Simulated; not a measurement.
# Collinear magnetic orders of MnNi3, part 2 of 2

A self-consistent run ends on one state, which hangs on the start. Several orders of MnNi3 are therefore started and their energies compared.

Plane-wave spin-polarised DFT; first run at PBE; each input names its own settings.

So far, largest site moment (μB): step 2 (run 1 (ferro ++++)) 3.24; step 3 (run 2 (antiferro q=(0,0,1/2) +−+−−++−)) 3.22; step 4 (start 3: antiferro q=(0,0,1/2) +−+−+−+−) 3.22.

## (5) Run 4 (antiferro q=(1/2,1/2,1/2) +−+−+−+−)

Level of this step: PBE; plane-wave spin-polarised DFT, collinear, PAW, self-consistent single point; PAW set soft_1.

The density is converged from the given moments; the state reached depends on that start.

This order needs a doubled cell of 8 atoms.

This run holds the same structure in another cell (a 3.593 → 7.186 Å, b 3.593 → 5.081 Å, c 7.186 → 5.081 Å, α 90.0 → 60.0°, β 90.0 → 45.0°, γ 90.0 → 45.0°).

File input.yaml:

```yaml
crystal:
  lattice:
    - [7.186, 0.0, 0.0]
    - [3.593, 3.593, 0.0]
    - [3.593, 0.0, 3.593]
  atoms:
    - { symbol: Mn, position: [0.0, 0.0, 0.0], spin: 3.5 }
    - { symbol: Mn, position: [0.5, 0.0, 0.0], spin: -3.5 }
    - { symbol: Ni, position: [0.5, 0.5, 0.5], spin: 1.0 }
    - { symbol: Ni, position: [0.0, 0.5, 0.5], spin: -1.0 }
    - { symbol: Ni, position: [0.0, 0.0, 0.5], spin: 1.0 }
    - { symbol: Ni, position: [0.5, 0.0, 0.5], spin: -1.0 }
    - { symbol: Ni, position: [0.0, 0.5, 0.0], spin: 1.0 }
    - { symbol: Ni, position: [0.5, 0.5, 0.0], spin: -1.0 }
magnetization:
  spin_polarized: true
kpoints:
  mp_grid: { grid: [4, 8, 8] }
hamiltonian:
  xc: pbe
  pseudopotentials: { kind: paw, paw: { folder: soft_1 } }
scf:
  occupations: { method: fermi_dirac, width: 0.05 }
  lower_state_search: "off"
checkpoint:
  write: ground.run
  compress: false
  write_wavefunctions: false
  write_every: 100000
```

Command:

```bash
$ dft run input.yaml --threads 4 --pin off --max-ram 8192MiB --backend cpu --events-out ev --progress --plain --runs-dir out
```

Numbers of over 12 decimals in the logs are rounded to 6 here.

Output:

```text
[...]
Crystal: 8 atoms, lattice volume = 92.769 Å³
Basis set: ecut = 420 eV, 1837 PW (Γ)
Bands: 91, of which v1, the nominal top of the filled ones, is band 69 counted from 1 (68 counted from 0)
Symmetry: 12 space group operations
[...]
k-points: 35 of 256
[...]
Starting moments: Σ|m| = 13 μB on 8 of 8 sites
[...]
Free energy (F): -42836.407480 eV
[...]
Internal energy: -42836.293768 eV  (E = F + TS)
E sigma→0 (E₀):  -42836.350624 eV
Entropy (-TS):   -0.113712 eV (-14.214 meV/atom)
Fermi energy:    17.120849 eV
[...]
[key lines of the parts left out:]
SCF converged after 20 iterations
Magnetization: 0.0000 μB (69.0000 up, 69.0000 down)
```

The job ended after 13 s (4 threads of Intel Xeon Platinum 8259CL at 2.50GHz (Skylake/Cascade Lake), shared host; peak memory 0.78 GiB).

The run ends antiferromagnetic, with moments up to 3.16 μB; some typed moments fell under 0.15 μB, 59.4 meV an atom above the first run in free energy.

## (6) Start 5: antiferro q=(0,1/2,1/2) +−+−+−+−

The cell is doubled to 8 atoms to hold this order.

This run holds the same structure in another cell (a 7.186 → 3.593 Å, b 5.081 → 7.186 Å, α 60.0 → 45.0°, β 45.0 → 90.0°, γ 45.0 → 90.0°).

input.yaml, the sections that differ from step 5:

```yaml
crystal:
  lattice:
    - [3.593, 0.0, 0.0]
    - [0.0, 7.186, 0.0]
    - [0.0, 3.593, 3.593]
  atoms:
    - { symbol: Mn, position: [0.0, 0.0, 0.0], spin: 3.5 }
    - { symbol: Mn, position: [0.0, 0.5, 0.0], spin: -3.5 }
    - { symbol: Ni, position: [0.0, 0.0, 0.5], spin: 1.0 }
    - { symbol: Ni, position: [0.0, 0.5, 0.5], spin: -1.0 }
    - { symbol: Ni, position: [0.5, 0.75, 0.5], spin: 1.0 }
    - { symbol: Ni, position: [0.5, 0.25, 0.5], spin: -1.0 }
    - { symbol: Ni, position: [0.5, 0.25, 0.0], spin: 1.0 }
    - { symbol: Ni, position: [0.5, 0.75, 0.0], spin: -1.0 }
kpoints:
  mp_grid: { grid: [8, 4, 8] }
# magnetization, hamiltonian, scf, checkpoint: as in step 5
```

Output:

```text
[...]
Crystal: 8 atoms, lattice volume = 92.769 Å³
Basis set: ecut = 420 eV, 1813 PW (Γ)
Bands: 91, of which v1, the nominal top of the filled ones, is band 69 counted from 1 (68 counted from 0)
Symmetry: 4 space group operations
[...]
k-points: 65 of 256 (time reversal used)
[...]
Starting moments: Σ|m| = 13 μB on 8 of 8 sites
[...]
Free energy (F): -42836.490602 eV
[...]
Internal energy: -42836.365457 eV  (E = F + TS)
E sigma→0 (E₀):  -42836.428029 eV
Entropy (-TS):   -0.125145 eV (-15.643 meV/atom)
Fermi energy:    17.037305 eV
[...]
[key lines of the parts left out:]
SCF converged after 22 iterations
Magnetization: 0.0000 μB (69.0000 up, 69.0000 down)
```

Elapsed: 25 s, on 4 threads; peak memory 0.93 GiB.

The run ends antiferromagnetic, with moments up to 3.22 μB; some typed moments fell under 0.15 μB, 49.0 meV an atom above the first run in free energy.

## (7) Start 6: ferri +++−

input.yaml, the sections that differ from step 6:

```yaml
crystal:
  lattice:
    - [3.593, 0.0, 0.0]
    - [0.0, 3.593, 0.0]
    - [0.0, 0.0, 3.593]
  atoms:
    - { symbol: Mn, position: [0.0, 0.0, 0.0], spin: 3.5 }
    - { symbol: Ni, position: [0.0, 0.5, 0.5], spin: 1.0 }
    - { symbol: Ni, position: [0.5, 0.0, 0.5], spin: 1.0 }
    - { symbol: Ni, position: [0.5, 0.5, 0.0], spin: -1.0 }
kpoints:
  mp_grid: { grid: [8, 8, 8] }
# magnetization, hamiltonian, scf, checkpoint: as in step 6
```

Output:

```text
[...]
Crystal: 4 atoms, lattice volume = 46.384 Å³
Basis set: ecut = 420 eV, 925 PW (Γ)
Bands: 46, of which v1, the nominal top of the filled ones, is band 35 counted from 1 (34 counted from 0)
Symmetry: 16 space group operations
[...]
k-points: 75 of 512
[...]
Starting moments: Σ|m| = 6.5 μB on 4 of 4 sites
[...]
Absolute magnetization: 5.4276 μB (∫|ρ↑−ρ↓|, with the PAW one-centre terms)
[...]
Per-site moments (μB) at R_I (Å): [(3.241078, 1.048012), (0.595060, 1.048012), (0.595060, 1.048012), (0.595063, 1.048012)]
Free energy (F): -21418.441397 eV
[...]
Internal energy: -21418.411267 eV  (E = F + TS)
E sigma→0 (E₀):  -21418.426332 eV
Entropy (-TS):   -0.030130 eV (-7.532 meV/atom)
Fermi energy:    17.046565 eV
[...]
[key lines of the parts left out:]
SCF converged after 22 iterations
Magnetization: 4.9910 μB (36.9955 up, 32.0045 down)
```

Elapsed: 7.8 s, on 4 threads; peak memory 0.55 GiB; 29 s of CPU time.

The run ends ferromagnetic, with moments up to 3.24 μB; some typed moments turned over.

## (8) Ranking

Lowest of the starts tried; no proof of the ground state; «order kept» is no where a typed moment turned over or fell under 0.15 μB. Ranking, by row:

| typed order | final state | order kept | energy over the lowest (meV an atom) | energy (meV a magnetic atom) | largest moment (μB) | net moment (μB a cell) | atoms |
| --- | --- | --- | --- | --- | --- | --- | --- |
| ferro ++++ | ferromagnetic | yes | 0 | 0 | 3.241 | 4.991 | 4 |
| ferri +++- | ferromagnetic | no | 0 | 0 | 3.241 | 4.991 | 4 |
| antiferro q=(0,0,1/2) +-+--++- | antiferromagnetic | no | 46.49 | 46.49 | 3.218 | 0 | 8 |
| antiferro q=(0,0,1/2) +-+-+-+- | antiferromagnetic | no | 46.49 | 46.49 | 3.218 | 0 | 8 |
| antiferro q=(0,1/2,1/2) +-+-+-+- | antiferromagnetic | no | 49.02 | 49.02 | 3.218 | 0 | 8 |
| antiferro q=(1/2,1/2,1/2) +-+-+-+- | antiferromagnetic | no | 59.41 | 59.41 | 3.164 | 0 | 8 |

## (9) What came out

```json
{
  "lowest state found": "ferromagnetic (typed ferro ++++)",
  "largest site moment in that state": "3.24 μB",
  "net moment a cell in that state": "4.99 μB",
  "next state": "antiferromagnetic, 46.5 meV a magnetic atom higher"
}
```

In words: Of the runs that finished, the ferromagnetic state from the start «ferro ++++» lies lowest, with moments up to 3.24 μB, 46 meV a magnetic atom below the next, an antiferromagnetic state. 5 of 6 starts lost or turned typed moments, so their energies belong to the state reached, not the one typed.

To bear in mind: Only free energies at a smearing of 0.05 eV are compared; with states at the Fermi level the differences shift at zero width. Only 4 distinct collinear end states were compared; further patterns, canted and longer-period orders are not in the ranking. The cell is a database entry; whether it is the phase that this substance takes at low temperature was not checked, so the results belong to this structure alone. The program's own search for lower states was off in the run that this rests on.

[Logs and program files are shortened in this print: banners, set-up blocks, solver, clock and traceback lines can be left out without a mark of their own.]

[Logs are printed without paths, hosts, clocks, repeated set-up lines and the standing remarks that a program may print on its own settings, such as how far it seeks lower states.]

[Hosts, paths, dates, database ids (printed as entryN), source tags and the programs' standing remarks are cut or masked in the printed files.]

[Where a cell is said to come from a database of computed structures, the database is the Materials Project.]
